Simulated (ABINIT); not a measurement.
# Beyond one shot: SnS2 (Berndtite-2T)

How far does self-consistency move the gap of SnS2 (Berndtite-2T)?

Program: ABINIT 10.8.3. Level of theory: PBE and many-body steps on it, plane waves. Results are calculated unless marked as measured.

The database entry behind the starting cell differs from later determinations by our own check (c about 0.5 % short), so it need not match the best structure at ambient conditions.

**1. The structure**

It takes space group P-3m1 (No. 164, trigonal). The conventional cell has a = 3.639 Å, b = 3.639 Å, c = 5.868 Å, α = 90.00°, β = 90.00°, γ = 120.00°. Nearest to Sn lie 6 S at 2.56 Å. Nearest to S lie 3 Sn at 2.56 Å. Farther neighbours and most contacts between anions are not listed.

Structure file:

```cif
data_structure
_symmetry_space_group_name_H-M 'P-3m1'
_symmetry_Int_Tables_number 164
_cell_length_a 3.6390
_cell_length_b 3.6390
_cell_length_c 5.8680
_cell_angle_alpha 90.000
_cell_angle_beta 90.000
_cell_angle_gamma 120.000
_cell_volume 67.30
loop_
_atom_site_label
_atom_site_type_symbol
_atom_site_symmetry_multiplicity
_atom_site_Wyckoff_symbol
_atom_site_fract_x
_atom_site_fract_y
_atom_site_fract_z
_atom_site_occupancy
Sn1 Sn 1 a 0.00000 0.00000 0.00000 1
S1 S 2 d 0.33333 0.66667 0.25000 1
```

The cell and positions come from the Crystallography Open Database and are kept as given unless a step says otherwise.

**2. Empty states on the mesh, 3×3×2 mesh, 138 bands**

This step: ABINIT 10.8.3; DFT, PBE, plane waves, norm-conserving pseudopotentials.

The sums over transitions need many empty states on a uniform mesh; this step solves for them.

run.abi

```
acell 3*1.0 Angstrom
rprim 
  3.639000000016 -0.000000000004 0.000000000000
  -1.819500000005 3.151466444388 0.000000000000
  0.000000000000 0.000000000000 5.868000000000
ntypat 2
znucl 50 16
natom 3
typat 1 2 2
xred 
  0.000000000000 0.000000000000 0.000000000000
  0.333333333333 0.666666666667 0.250000000000
  0.666666666667 0.333333333333 0.750000000000
pp_dirpath "pseudos"
pseudos "Sn.upf, S.upf"
ecut 38
ngkpt 3 3 2
nshiftk 1
shiftk 0 0 0
kptopt 1
chksymbreak 0
iscf -2
irdden 1
istwfk *1
nband 138
nbdbuf 12
tolwfr 1e-09
nstep 60
prtvol 0
indata_prefix "in"
outdata_prefix "out"
tmpdata_prefix "tmp"
```

Launch:

```
$ OMP_NUM_THREADS=1 mpirun -n 6 abinit run.abi > log
```

Numbers of over 12 decimals in the logs are rounded to 6 here.

Log:

```text
.Version 10.8.3 of ABINIT. v10.8.2 released Aug 2026.

 Symmetries : space group P-3 m 1 (#164); Bravais hP (primitive hexag.)
[... echo of the input left out ...]
== DATASET  1 ==================================================================
-   mpi_nproc: 6, omp_nthreads: 1 (-1 if OMP is not activated)

--- !DatasetInfo
iteration_state: {dtset: 1, }
dimensions: {natom: 3, nkpt: 6, mband: 138, nsppol: 1, nspinor: 1, nspden: 1, mpw: 5155, }
cutoff_energies: {ecut:  38.0, pawecutdg:  -1.0, }
[...]
2.66122    2.75553    2.76775    2.76775    2.77823    2.77823    2.78338    2.80956
   2.81784    2.81784    2.89613    2.89613    2.91326    2.91353    2.94759    2.96495
   2.97675    2.98492
 prteigrs : prtvol=0 or 1, do not print more k-points.

== END DATASET(S) ==============================================================
================================================================================

 -outvars: echo values of variables after computation  --------
            nband         138
             nkpt           6
          spgroup         164
 [... the other variables as echoed above ...]

 Calculation completed.
```

Wall time 23 s (6 MPI ranks of AMD EPYC 7B13 (Zen 3), shared host); peak memory 0.55 GiB; 2.3 min of CPU time.

Numbers from this step:

* gap: 1.903 eV
* k of the valence top: 0, 0, 0
* k of the conduction bottom: 0.3333, 0, 0.5
* least direct gap: 1.967 eV
* k points computed: 6
* lowest point of the top converged band, above the valence top: 70.2979 eV

On this mesh the gap is 1.903 eV.

The density comes from a self-consistent run that is not shown.

**3. Screening, 3×3×2 mesh, 126 bands, screening to 136.1 eV**

The RPA dielectric matrix is built and inverted for each q.

This step: RPA screening on PBE, plane waves, norm-conserving pseudopotentials.

Edit run.abi of step 2 so:

```diff
@@ -21,10 +21,11 @@
 chksymbreak 0
-iscf -2
-irdden 1
 istwfk *1
-nband 138
-nbdbuf 12
-tolwfr 1e-09
-nstep 60
-prtvol 0
+occopt 1
+irdwfk 1
+optdriver 3
+nband 126
+ecuteps 5
+inclvkb 2
+awtr 1
+symchi 1
 indata_prefix "in"
```

Launch:

```
$ OMP_NUM_THREADS=1 mpirun -n 8 abinit run.abi > log
```

Log:

```text
.Version 10.8.3 of ABINIT. v10.8.2 released Aug 2026.

 Symmetries : space group P-3 m 1 (#164); Bravais hP (primitive hexag.)
[... echo of the input left out ...]
== DATASET  1 ==================================================================
-   mpi_nproc: 8, omp_nthreads: 1 (-1 if OMP is not activated)

--- !DatasetInfo
iteration_state: {dtset: 1, }
dimensions: {natom: 3, nkpt: 6, mband: 126, nsppol: 1, nspinor: 1, nspden: 1, mpw: 5155, }
cutoff_energies: {ecut:  38.0, pawecutdg:  -1.0, }
electrons: {nelect:   3.40000000E+01, charge:   0.00000000E+00, occopt:   1.00000000E+00, tsmear:   1.00000000E-02, }

 SCREENING: Calculation of the susceptibility and dielectric matrices

 Based on a program developped by R.W. Godby, V. Olevano, G. Onida, and L. Reining.
 Incorporated in ABINIT by V. Olevano, G.-M. Rignanese, and M. Torrent.
.Using double precision arithmetic ; gwpc =  8

[... cell and pseudopotentials left out ...]
--------------------------------------------------------------------------------

 ==== K-mesh for the wavefunctions ====
 Number of points in the irreducible wedge :     6
[... list of points left out ...]
 Together with 12 symmetry operations and time-reversal symmetry
 yields    18 points in the full Brillouin Zone.

 ==== Q-mesh for the screening function ====
 Number of points in the irreducible wedge :     6
[... list of points left out ...]
 Together with 12 symmetry operations and time-reversal symmetry
 yields    18 points in the full Brillouin Zone.

 setmesh: FFT mesh size selected  =    24x   24x   45
          total number of points  =        25920

 vcoul_init : cutoff-mode = AUXILIARY_FUNCTION
 q-points for optical limit:   1
     1)      0.000010    0.000020    0.000030

- screening: taking advantage of time-reversal symmetry
- Maximum band index for partially occupied states nbvw = 17
- Remaining bands to be divided among processors   nbcw = 109
- Number of bands treated by each node ~13

 Number of electrons calculated from density =   34.0000; Expected =   34.0000
 average of density, n =  0.074868
 r_s =    1.4719
 omega_plasma =   26.3939 [eV]

 calculating chi0 at frequencies [eV] :
  1    0.000000E+00    0.000000E+00
  2    0.000000E+00    2.639395E+01

--------------------------------------------------------------------------------
  q-point number  1        q = ( 0.000000, 0.000000, 0.000000) [r.l.u.]
--------------------------------------------------------------------------------
[... chi0 elements left out ...]
 For q-point:  0.000010 0.000020 0.000030
  dielectric constant =  11.0293
  dielectric constant without local fields =  12.8394

  Average fulfillment of the sum rule on Im[epsilon] for q-point    1 :     64.23  [%]
[... wings left out ...]
  q-point number  2        q = ( 0.333333, 0.000000, 0.000000) [r.l.u.]
--------------------------------------------------------------------------------
[... chi0 elements left out ...]
  Average fulfillment of the sum rule on Im[epsilon] for q-point    2 :     68.82  [%]

 [... 4 further q-points ...]
```

Run time: 12 s. Hardware: 8 MPI ranks; peak memory 1.4 GiB.

Numbers from this step:

| Item | Value |
| --- | --- |
| ε∞ with local fields, on this mesh, along the program's q direction | 11.03 |
| the same without local fields | 12.84 |
| plasma frequency | 26.39 eV |
| plane waves in the screening matrix | 245 |

Local fields lower ε∞ by 14 %. On a Γ-centred mesh this coarse the value itself is usually too large, while a short band sum pulls it down.

**4. G0W0**

The self-energy is evaluated for the states that the input lists, and the levels follow from it, in one-shot runs by the linearised quasiparticle equation.

This step: G0W0 on PBE, plane waves, norm-conserving pseudopotentials.

Edit run.abi of step 3 so:

```diff
@@ -24,8 +24,17 @@
 irdwfk 1
-optdriver 3
+optdriver 4
 nband 126
+gwcalctyp 0
+ecutsigx 38
+symsigma 1
+nkptgw 2
+kptgw 
+  0.0000000000 0.0000000000 0.0000000000
+  0.3333333333 0.0000000000 0.5000000000
+bdgw 
+  15 19
+  16 19
 ecuteps 5
-inclvkb 2
-awtr 1
-symchi 1
+irdscr 1
+ppmodel 1
 indata_prefix "in"
```

Log:

```text
.Version 10.8.3 of ABINIT. v10.8.2 released Aug 2026.

 Symmetries : space group P-3 m 1 (#164); Bravais hP (primitive hexag.)
[... echo of the input left out ...]
== DATASET  1 ==================================================================
-   mpi_nproc: 8, omp_nthreads: 1 (-1 if OMP is not activated)

--- !DatasetInfo
iteration_state: {dtset: 1, }
dimensions: {natom: 3, nkpt: 6, mband: 126, nsppol: 1, nspinor: 1, nspden: 1, mpw: 5155, }
cutoff_energies: {ecut:  38.0, pawecutdg:  -1.0, }
electrons: {nelect:   3.40000000E+01, charge:   0.00000000E+00, occopt:   1.00000000E+00, tsmear:   1.00000000E-02, }

 SIGMA: Calculation of the GW corrections

 Based on a program developped by R.W. Godby, V. Olevano, G. Onida, and L. Reining.
 Incorporated in ABINIT by V. Olevano, G.-M. Rignanese, and M. Torrent.
.Using double precision arithmetic ; gwpc =  8

[... cell and pseudopotentials left out ...]
--------------------------------------------------------------------------------

 ==== K-mesh for the wavefunctions ====
 Number of points in the irreducible wedge :     6
[... list of points left out ...]
 Together with 12 symmetry operations and time-reversal symmetry
 yields    18 points in the full Brillouin Zone.

 ==== Q-mesh for screening function ====
 Number of points in the irreducible wedge :     6
[... list of points left out ...]
 Together with 12 symmetry operations and time-reversal symmetry
 yields    18 points in the full Brillouin Zone.

 vcoul_init : cutoff-mode = AUXILIARY_FUNCTION
 q-points for optical limit:   1
     1)      0.000010    0.000020    0.000030
 setmesh: FFT mesh size selected  =    36x   36x   64
          total number of points  =        82944

 Number of electrons calculated from density =   34.0000; Expected =   34.0000
 average of density, n =  0.074868
 r_s =    1.4719
 omega_plasma =   26.3939 [eV]

 === KS Band Gaps ===
  >>>> For spin  1
   Minimum direct gap =   1.9668 [eV], located at k-point      :   0.0000  0.0000  0.0000
   Fundamental gap    =   1.9035 [eV], Top of valence bands at :   0.0000  0.0000  0.0000
                                       Bottom of conduction at :   0.3333  0.0000  0.5000
 SIGMA fundamental parameters:
 PLASMON POLE MODEL  1
 number of plane-waves for SigmaX                 5155
 number of plane-waves for SigmaC and W            245
 number of plane-waves for wavefunctions          5155
 number of bands                                   126
 number of independent spin polarizations            1
 number of spinorial components                      1
 number of k-points in IBZ                           6
 number of q-points in IBZ                           6
 number of symmetry operations                      12
 number of k-points in BZ                           18
 number of q-points in BZ                           18
 number of frequencies for dSigma/dE                 9
 frequency step for dSigma/dE [eV]                0.25
 number of omega for Sigma on real axis              0
 max omega for Sigma on real axis  [eV]           0.00
 zcut for avoiding poles [eV]                     0.10

 EPSILON^-1 parameters (SCR file):
 dimension of the eps^-1 matrix on file            245
 dimension of the eps^-1 matrix used               245
 number of plane-waves for wavefunctions          5155
 number of bands                                   126
 number of q-points in IBZ                           6
 number of frequencies                               2
 number of real frequencies                          1
 number of imag frequencies                          1

 matrix elements of self-energy operator (all in [eV])

 Perturbative Calculation

--- !SelfEnergy_ee
iteration_state: {dtset: 1, }
kpoint     : [   0.000,    0.000,    0.000, ]
spin       : 1
KS_gap     :    1.967
QP_gap     :    2.882
Delta_QP_KS:    0.915
data: !SigmaeeData |
     Band     E0 <VxcDFT>   SigX SigC(E0)      Z dSigC/dE  Sig(E)    E-E0       E
       15   4.476 -13.684 -16.341   2.157   0.771  -0.297 -14.070  -0.385   4.090
       16   4.476 -13.684 -16.341   2.157   0.771  -0.297 -14.070  -0.385   4.090
       17   4.862 -13.523 -16.120   2.074   0.772  -0.295 -13.927  -0.404   4.458
       18   6.828 -13.103  -8.858  -3.605   0.798  -0.253 -12.592   0.512   7.340
       19   8.516 -10.943  -6.247  -4.182   0.809  -0.236 -10.527   0.417   8.932

--- !SelfEnergy_ee
iteration_state: {dtset: 1, }
kpoint     : [   0.333,    0.000,    0.500, ]
spin       : 1
KS_gap     :    2.444
QP_gap     :    3.349
Delta_QP_KS:    0.905
data: !SigmaeeData |
     Band     E0 <VxcDFT>   SigX SigC(E0)      Z dSigC/dE  Sig(E)    E-E0       E
       16   3.792 -12.736 -15.637   2.277   0.773  -0.293 -13.218  -0.482   3.310
       17   4.321 -13.384 -16.086   2.162   0.771  -0.297 -13.800  -0.416   3.905
       18   6.765 -12.867  -8.929  -3.323   0.796  -0.256 -12.378   0.489   7.254
       19   9.841 -11.001  -6.263  -4.249   0.802  -0.246 -10.608   0.393  10.234

== END DATASET(S) ==============================================================
================================================================================

 -outvars: echo values of variables after computation  --------
           etotal      0.0000000000E+00
            nband         126
             nkpt           6
          spgroup         164
 [... the other variables as echoed above ...]

 Calculation completed.
```

The job ended after 7.1 s (8 MPI ranks; peak memory 1.2 GiB).

This step gave:

| Item | Value |
| --- | --- |
| G0W0 gap on the points computed | 2.796 eV |
| starting gap on the mesh | 1.903 eV |
| k of the valence top | 0, 0, 0 |
| k of the conduction bottom | 0.3333, 0, 0.5 |
| Z at the valence top | 0.772 |
| Z at the conduction bottom | 0.796 |
| least direct G0W0 gap on the computed points | 2.882 eV |

The gap on the mesh goes from 1.90 eV to 2.80 eV, a correction of +0.89 eV.

**5. Self-consistent COHSEX, cycle 1**

This step: self-consistent COHSEX on PBE, plane waves, norm-conserving pseudopotentials.

Edit run.abi of step 4 so:

```diff
@@ -26,15 +26,23 @@
 nband 126
-gwcalctyp 0
+gwcalctyp 27
 ecutsigx 38
-symsigma 1
-nkptgw 2
+symsigma 0
+nkptgw 6
 kptgw 
   0.0000000000 0.0000000000 0.0000000000
+  0.3333333333 0.0000000000 0.0000000000
+  0.3333333333 0.3333333333 0.0000000000
+  0.0000000000 0.0000000000 0.5000000000
   0.3333333333 0.0000000000 0.5000000000
+  0.3333333333 0.3333333333 0.5000000000
 bdgw 
-  15 19
-  16 19
+  12 31
+  12 31
+  12 31
+  12 31
+  12 31
+  12 31
 ecuteps 5
 irdscr 1
-ppmodel 1
+rhoqpmix 0.3
 indata_prefix "in"
```

Log:

```text
.Version 10.8.3 of ABINIT. v10.8.2 released Aug 2026.

 Symmetries : space group P-3 m 1 (#164); Bravais hP (primitive hexag.)
[... echo of the input left out ...]
== DATASET  1 ==================================================================
-   mpi_nproc: 8, omp_nthreads: 1 (-1 if OMP is not activated)

--- !DatasetInfo
iteration_state: {dtset: 1, }
dimensions: {natom: 3, nkpt: 6, mband: 126, nsppol: 1, nspinor: 1, nspden: 1, mpw: 5155, }
cutoff_energies: {ecut:  38.0, pawecutdg:  -1.0, }
electrons: {nelect:   3.40000000E+01, charge:   0.00000000E+00, occopt:   1.00000000E+00, tsmear:   1.00000000E-02, }

 SIGMA: Calculation of the GW corrections

 Based on a program developped by R.W. Godby, V. Olevano, G. Onida, and L. Reining.
 Incorporated in ABINIT by V. Olevano, G.-M. Rignanese, and M. Torrent.
.Using double precision arithmetic ; gwpc =  8

[... cell and pseudopotentials left out ...]
--------------------------------------------------------------------------------

 ==== K-mesh for the wavefunctions ====
 Number of points in the irreducible wedge :     6
[... list of points left out ...]
 Together with 12 symmetry operations and time-reversal symmetry
 yields    18 points in the full Brillouin Zone.

 ==== Q-mesh for screening function ====
 Number of points in the irreducible wedge :     6
[... list of points left out ...]
 Together with 12 symmetry operations and time-reversal symmetry
 yields    18 points in the full Brillouin Zone.

 vcoul_init : cutoff-mode = AUXILIARY_FUNCTION
 q-points for optical limit:   1
     1)      0.000010    0.000020    0.000030
 setmesh: FFT mesh size selected  =    36x   36x   64
          total number of points  =        82944

 Number of electrons calculated from density =   34.0000; Expected =   34.0000
[...]
KS_gap     :    2.444
QP_gap     :    3.913
Delta_QP_KS:    1.469
data: !SigmaeeData |
     Band     E_DFT   <VxcDFT>   E(N-1)  <Hhartree>   SigX  SigC[E(N-1)]    Z     dSigC/dE  Sig[E(N)]  DeltaE  E(N)_pert E(N)_diago
[...]
--- !SelfEnergy_ee
iteration_state: {dtset: 1, }
kpoint     : [   0.333,    0.333,    0.500, ]
spin       : 1
KS_gap     :    3.437
QP_gap     :    5.006
Delta_QP_KS:    1.569
data: !SigmaeeData |
     Band     E_DFT   <VxcDFT>   E(N-1)  <Hhartree>   SigX  SigC[E(N-1)]    Z     dSigC/dE  Sig[E(N)]  DeltaE  E(N)_pert E(N)_diago
[...]
30    22.748   -11.812    22.748    34.559    -4.690    -7.897     1.000     0.000   -12.587    -0.776    21.972    21.977
       31    22.748   -11.812    22.748    34.559    -4.690    -7.896     1.000     0.000   -12.586    -0.775    21.973    21.979

 New Fermi energy :        1.391123E-01 Ha ,    3.785437E+00 eV

 === QP Band Gaps ===
  >>>> For spin  1
   Minimum direct gap =   3.4647 [eV], located at k-point      :   0.0000  0.0000  0.0000
   Fundamental gap    =   3.4064 [eV], Top of valence bands at :   0.0000  0.0000  0.0000
                                       Bottom of conduction at :   0.3333  0.0000  0.5000

 writing QP data on file : out_QPS

 Convergence of QP corrections
 >>>>> For spin  1 <<<<<
.  kptgw no:  1; Maximum DeltaE = (   0.000   0.000) for band index:  1
.  kptgw no:  2; Maximum DeltaE = (  -1.084   0.000) for band index:  2
.  kptgw no:  3; Maximum DeltaE = (  -1.248   0.000) for band index:  1
.  kptgw no:  4; Maximum DeltaE = (  -1.232   0.000) for band index:  2
.  kptgw no:  5; Maximum DeltaE = (  -1.142   0.000) for band index:  2
.  kptgw no:  6; Maximum DeltaE = (  -1.166   0.000) for band index:  2

== END DATASET(S) ==============================================================
================================================================================

 -outvars: echo values of variables after computation  --------
           etotal      0.0000000000E+00
            nband         126
             nkpt           6
          spgroup         164
 [... the other variables as echoed above ...]

 Calculation completed.
```

Elapsed: 15 s, on 8 MPI ranks; peak memory 2.5 GiB.

Numbers from this step:

| Property | Result |
| --- | --- |
| quasiparticle gap on the mesh | 3.407 eV |
| gap of the density functional on the mesh | 1.903 eV |
| k of the valence top | 0, 0, 0 |
| k of the conduction bottom | 0.3333, 0, 0.5 |
| Z at the valence top | 1 |
| Z at the conduction bottom | 1 |
| least direct quasiparticle gap on the computed points | 3.465 eV |

Against G0W0 in ABINIT (3×3×2 mesh, 126 bands, screening to 136.1 eV, Godby-Needs plasmon pole), the gap moves by +0.611 eV.

[end of part 1 of 4]

[Paths, hosts, dates, memory and timing lines, banners, echoed tables and standing remarks are left out of the program output.]

[Logs are printed without paths, hosts, clocks, repeated set-up lines and the standing remarks that a program may print on its own settings, such as how far it seeks lower states.]

[Runs of the session that timed out or met a known fault of the program may be left out.]

[Hosts, paths, dates, database ids (printed as entryN), source tags and the programs' standing remarks are cut or masked in the printed files.]

[G0W0 gaps are taken among the corrected bands and points alone; a level outside them can change the order at an edge.]

[Where the unnamed code stands beside ABINIT at settings called matched, ABINIT's density can come from a denser mesh and the files from another edition; pairs whose starting gaps differed by over 0.03 eV were left out, so agreement reads better than it is.]
